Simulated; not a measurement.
# How well the gap of LiBr (Fm-3m) can be computed, part 3 of 3

The study climbs from cheap functionals to G0W0 on LiBr (Fm-3m) and then asks what each convergence step is worth.

Density functionals, hybrids, G0W0, plane waves, PAW. Known limits of the many-body steps: not at the basis limit; no spin-orbit coupling; coarse k mesh.

So far. Step 12 (G0W0@PBE, 4×4×4 mesh, 124 empty bands, screening to 120 …): Against the run with 6×6×6 mesh, 124 empty bands, screening to 120 eV, PAW set soft_1 files, the gap moves by −0.006 eV. Step 13 (G0W0@HSE06, 6×6×6 mesh, 124 empty bands, screening to …): Against the run with 6×6×6 mesh, 124 empty bands, screening to 120 eV, PAW set soft_1 files on PBE, the gap moves by +0.55 eV, while the start moved by +1.21 eV.

In doubt: masses and optical values from hybrid runs of this build are listed as unsure (steps 13, 16), which bears on the screening that GW takes from such a start.

### Step 14. G0W0@PBE, 6×6×6 mesh, 124 empty bands, screening to 120 eV, plasmon pole, PAW set soft_1 files

A plasmon pole stands in for the full frequency dependence of the screening; this run shows what that costs in accuracy.

This step: G0W0 on PBE, plane waves, PAW; PAW set soft_1.

Contents of input.yaml:

```yaml
crystal:
  lattice:
    - [0.0, 2.75065, 2.75065]
    - [2.75065, 0.0, 2.75065]
    - [2.75065, 2.75065, 0.0]
  atoms:
    - { symbol: Li, position: [0.0, 0.0, 0.0] }
    - { symbol: Br, position: [0.5, 0.5, 0.5] }
kpoints:
  mp_grid: { grid: [6, 6, 6] }
hamiltonian:
  xc: pbe
  pseudopotentials: { kind: paw, paw: { folder: soft_1 } }
scf:
  occupations: { method: fixed }
gw:
  n_empty_bands: 124
  ecut_chi: 120
  qp_bands: [v2, c2]
  qp_kpoints: band_edges
  screening: { model: godby_needs }
```

On the command line:

```sh
$ dft run input.yaml --threads 24 --pin off --max-ram 82944MiB --backend cuda --events-out ev --progress --plain --runs-dir out --devices 1 --max-vram 78GiB
```

Numbers of over 12 decimals in the logs are rounded to 6 here.

Log:

```text
GPUs: using 1 of 1 available (devices: 1).
[...]
GPU FFT provider: cuFFT
GPU libraries: cuBLAS 13.8.1, cuFFT 12.4.0, cuSOLVER 12.3.2
[...]
Crystal: 2 atoms, lattice volume = 41.623 Å³
Basis set: ecut = 420 eV, 869 PW (Γ)
Bands: 9, of which v1, the nominal top of the filled ones, is band 5 counted from 1 (4 counted from 0)
Symmetry: 48 space group operations
[...]
k-points: 16 of 216
[...]
1     7     11.6253    -4.7398    -3.8987    -9.4092  0.8290    12.3990    12.3960  root
[...]
14     4      0.2888   -18.0684     2.5260   -13.8781  0.8020    -1.4047    -1.3756  root
    14     5      1.2181   -19.0038     2.3240   -15.1248  0.8033    -0.3558    -0.3368  root
    14     6      9.7268    -4.6929    -3.7584    -9.2420  0.8351    10.5220    10.5176  root
    14     7      9.9356    -5.2927    -3.7401    -9.8403  0.8321    10.7477    10.7430  root
[key lines of the parts left out:]
SCF converged after 6 iterations
Free energy (F): -2990.973283 eV
Fermi energy:    2.048908 eV
```

Elapsed: 3.9 s, on 1 × NVIDIA GB200 (shared by 2 runs) with 24 threads of Arm Neoverse V2, shared host; peak memory 1.2 GiB.

This step gave:

```
bands summed                                 : 129
plasmon-pole fit frequency                   : 18.20 eV
RPA ε∞ on this mesh (eigenvalues)            : 3.164, 3.164, 3.164
plane waves in the screening matrix          : 137
G0W0 gap on the mesh                         : 7.040 eV
k of the valence top                         : 0, 0, 0
k of the conduction bottom                   : 0, 0, 0
starting gap on the mesh                     : 4.939 eV
least direct G0W0 gap on the computed points : 7.040 eV
```

Against the run with 6×6×6 mesh, 124 empty bands, screening to 120 eV, PAW set soft_1 files, the gap moves by −0.03 eV.

### Step 15. G0W0@PBE, 6×6×6 mesh, 124 empty bands, screening to 120 eV, hard PAW files

Other atomic data (hard PAW) test the pseudisation: the cutoff goes from 420 to 780 eV and the valence electrons from 10 to 20, which opens shells that were frozen.

This step: G0W0 on PBE, plane waves, PAW.

input.yaml, the sections that differ from step 14:

```yaml
hamiltonian:
  xc: pbe
  pseudopotentials: { kind: paw, source: dft }
gw:
  n_empty_bands: 124
  ecut_chi: 120
  qp_bands: [v2, c2]
  qp_kpoints: band_edges
  screening: { model: contour_deformation }
# crystal, kpoints, scf: as in step 14
```

Log:

```text
GPUs: using 1 of 1 available (devices: 1).
[...]
Crystal: 2 atoms, lattice volume = 41.623 Å³
Basis set: ecut = 780 eV, 2085 PW (Γ)
Bands: 14, of which v1, the nominal top of the filled ones, is band 10 counted from 1 (9 counted from 0)
Symmetry: 48 space group operations
[...]
k-points: 16 of 216
[...]
1    12     13.2643    -4.7481    -3.9521    -9.4194  0.8214    13.9895    13.9835  root
[...]
14     9      1.9267   -18.0753     2.4947   -13.8820  0.7896     0.1883     0.2281  root
    14    10      2.8558   -19.0103     2.2670   -15.1287  0.7967     1.2102     1.2413  root
    14    11     11.3647    -4.6887    -3.8096    -9.2439  0.8302    12.1158    12.1103  root
    14    12     11.5726    -5.3022    -3.7793    -9.8520  0.8266    12.3491    12.3431  root
[key lines of the parts left out:]
SCF converged after 6 iterations
Free energy (F): -6344.760918 eV
Fermi energy:    3.686338 eV
```

Wall time 4.6 s (1 × NVIDIA GB200 (shared by 2 runs) with 24 threads); peak memory 1.2 GiB.

This step gave:

```yaml
bands_summed: 134
rpa_eps_infinity_on_this_mesh_eigenvalues: 3.165, 3.165, 3.165
plane_waves_in_the_screening_matrix: 137
g0w0_gap_on_the_mesh: 7.079 eV
k_of_the_valence_top: 0, 0, 0
k_of_the_conduction_bottom: 0, 0, 0
starting_gap_on_the_mesh: 4.936 eV
least_direct_g0w0_gap_on_the_computed_points: 7.079 eV
```

Against the run with 6×6×6 mesh, 124 empty bands, screening to 120 eV, PAW set soft_1 files, the gap moves by +0.010 eV.

### Step 16. G0W0@PBE0, 6×6×6 mesh, 124 empty bands, screening to 120 eV, PAW set soft_1 files

This step: G0W0 on PBE0, plane waves, PAW; PAW set soft_1.

Changes to input.yaml since step 15:

```diff
@@ -11,4 +11,4 @@
 hamiltonian:
-  xc: pbe
-  pseudopotentials: { kind: paw, source: dft }
+  xc: pbe0
+  pseudopotentials: { kind: paw, paw: { folder: soft_1 } }
 scf:
```

Log:

```text
GPUs: using 1 of 1 available (devices: 1).
[...]
Crystal: 2 atoms, lattice volume = 41.623 Å³
Basis set: ecut = 420 eV, 869 PW (Γ)
Bands: 9, of which v1, the nominal top of the filled ones, is band 5 counted from 1 (4 counted from 0)
Symmetry: 48 space group operations
[...]
k-points: 16 of 216
[...]
1     5      0.7694   -19.8137     1.7245   -17.3836  0.8348     0.0604     0.0637  root
     1     6      8.5012    -6.1586    -3.3135    -9.7768  0.8626     8.8064     8.8059  root
     1     7     12.4464    -4.5893    -3.5662    -8.4371  0.8531    12.7285    12.7280  root
[...]
14     4     -1.0688   -18.1724     2.0152   -15.3433  0.8262    -1.8881    -1.8826  root
    14     5     -0.0579   -19.0597     1.8485   -16.4465  0.8314    -0.8269    -0.8226  root
    14     6     10.5279    -4.5880    -3.4537    -8.3572  0.8589    10.8440    10.8434  root
    14     7     10.7392    -5.0955    -3.4223    -8.8528  0.8566    11.0748    11.0741  root
```

It took 8 s on 1 × NVIDIA GB200 (shared by 2 runs) with 24 threads; peak memory 1.3 GiB; 29 s of CPU time.

Numbers from this step:

* bands summed: 129
* RPA ε∞ on this mesh (eigenvalues): 2.688, 2.688, 2.688
* plane waves in the screening matrix: 137
* G0W0 gap on the mesh: 7.826 eV
* k of the valence top: 0, 0, 0
* k of the conduction bottom: 0, 0, 0
* starting gap on the mesh: 6.842 eV
* least direct G0W0 gap on the computed points: 7.826 eV

Against the run with 6×6×6 mesh, 124 empty bands, screening to 120 eV, PAW set soft_1 files on HSE06, the gap moves by +0.20 eV, while the start moved by +0.69 eV.

### Step 17. The ladder

Times are wall times on 1 × NVIDIA GB200 (shared by 2 runs) with 24 threads of Arm Neoverse V2, shared host, good to a factor of about two. G0W0 rows are gaps on the mesh, lowered by the amount that the mesh misses the start's edges, a rough step that assumes the same correction there.

```
                                   level  gap (eV)  least direct gap (eV)   time
                                     PBE      4.93                   4.94  2.1 s
                                     LDA      4.64                   4.64  1.9 s
                                 PBE+SOC      4.76                   4.76  2.8 s
                                   HSE06      6.15                   6.16  4.2 s
                                    PBE0      6.85                   6.85  3.1 s
                                DDH-PBE0      7.18                   7.18  4.7 s
               G0W0@PBE (43 empty bands)      6.81                      -  3.1 s
              G0W0@PBE (124 empty bands)      7.06                      -  3.7 s
              G0W0@PBE (267 empty bands)      7.19                      -  7.9 s
       G0W0@PBE (124 empty bands, 4×4×4)      7.06                      -  1.9 s
            G0W0@HSE06 (124 empty bands)      7.62                      -  9.9 s
G0W0@PBE (124 empty bands, plasmon pole)      7.03                      -  3.9 s
    G0W0@PBE (124 empty bands, hard PAW)      7.07                      -  4.6 s
             G0W0@PBE0 (124 empty bands)      7.83                      -    8 s
```

### Step 18. Adding up the best estimate

```csv
term,eV,running total (eV)
"G0W0 on the mesh, top rung",7.200,7.200
"to the limit, by a line in one over the bands through the two top rungs",+0.118,7.317
band edges off the mesh,−0.005,7.312
"spin-orbit change, from PBE",−0.171,7.141
```

Changes that are not added in, each against a run with equal bands and cutoff:

```csv
change,eV
the coarser 4×4×4 mesh (change of the correction alone),−0.003
start HSE06,+0.55
plasmon pole in place of full frequency,−0.03
hard PAW files,+0.01
start PBE0,+0.76
```

### Step 19. What came out

```json
{
 "PBE gap": "4.93 eV, indirect (only 6 meV under the direct gap)",
 "HSE06": "6.15 eV",
 "PBE0": "6.85 eV",
 "DDH-PBE0": "7.18 eV",
 "G0W0, top rung on the mesh": "7.20 eV",
 "best estimate, G0W0@PBE with spin-orbit change": "7.14 eV",
 "GW settings of the top rung": "6×6×6 mesh, 267 empty bands, screening to 200 eV, PAW set soft_1 files",
 "known limits": "one-shot GW, static lattice"
}
```

**Reading.** The best estimate for G0W0@PBE is 7.14 eV, direct by PBE+SOC, against 4.76 eV at the start (both with spin-orbit coupling). The pair of rungs below gives a limit −0.10 eV away. Of the changes left open the largest, +0.76 eV, comes from starting at PBE0. Among the functionals DDH-PBE0 comes nearest: −0.13 eV from the estimate without its spin-orbit term (7.31 eV). The RPA ε∞ on the GW mesh averages 3.2 against 3.4 from perturbation theory, which takes a denser mesh of its own and holds the xc response as well. The coupling also moves a band edge to another k point, so its change of the gap does not carry over to G0W0 exactly. All runs took 65 s, 66 % of it in G0W0.

[Paths, hosts, dates, memory and timing lines, banners, echoed tables and standing remarks are left out of the program output.]

[Logs are printed without paths, hosts, clocks, repeated set-up lines and the standing remarks that a program may print on its own settings, such as how far it seeks lower states.]

[Runs of the session that timed out or met a known fault of the program may be left out.]

[Cells called generated may have been cut or substituted from an entry of the Crystallography Open Database or the Materials Project.]

[Hosts, paths, dates, database ids (printed as entryN), source tags and the programs' standing remarks are cut or masked in the printed files.]
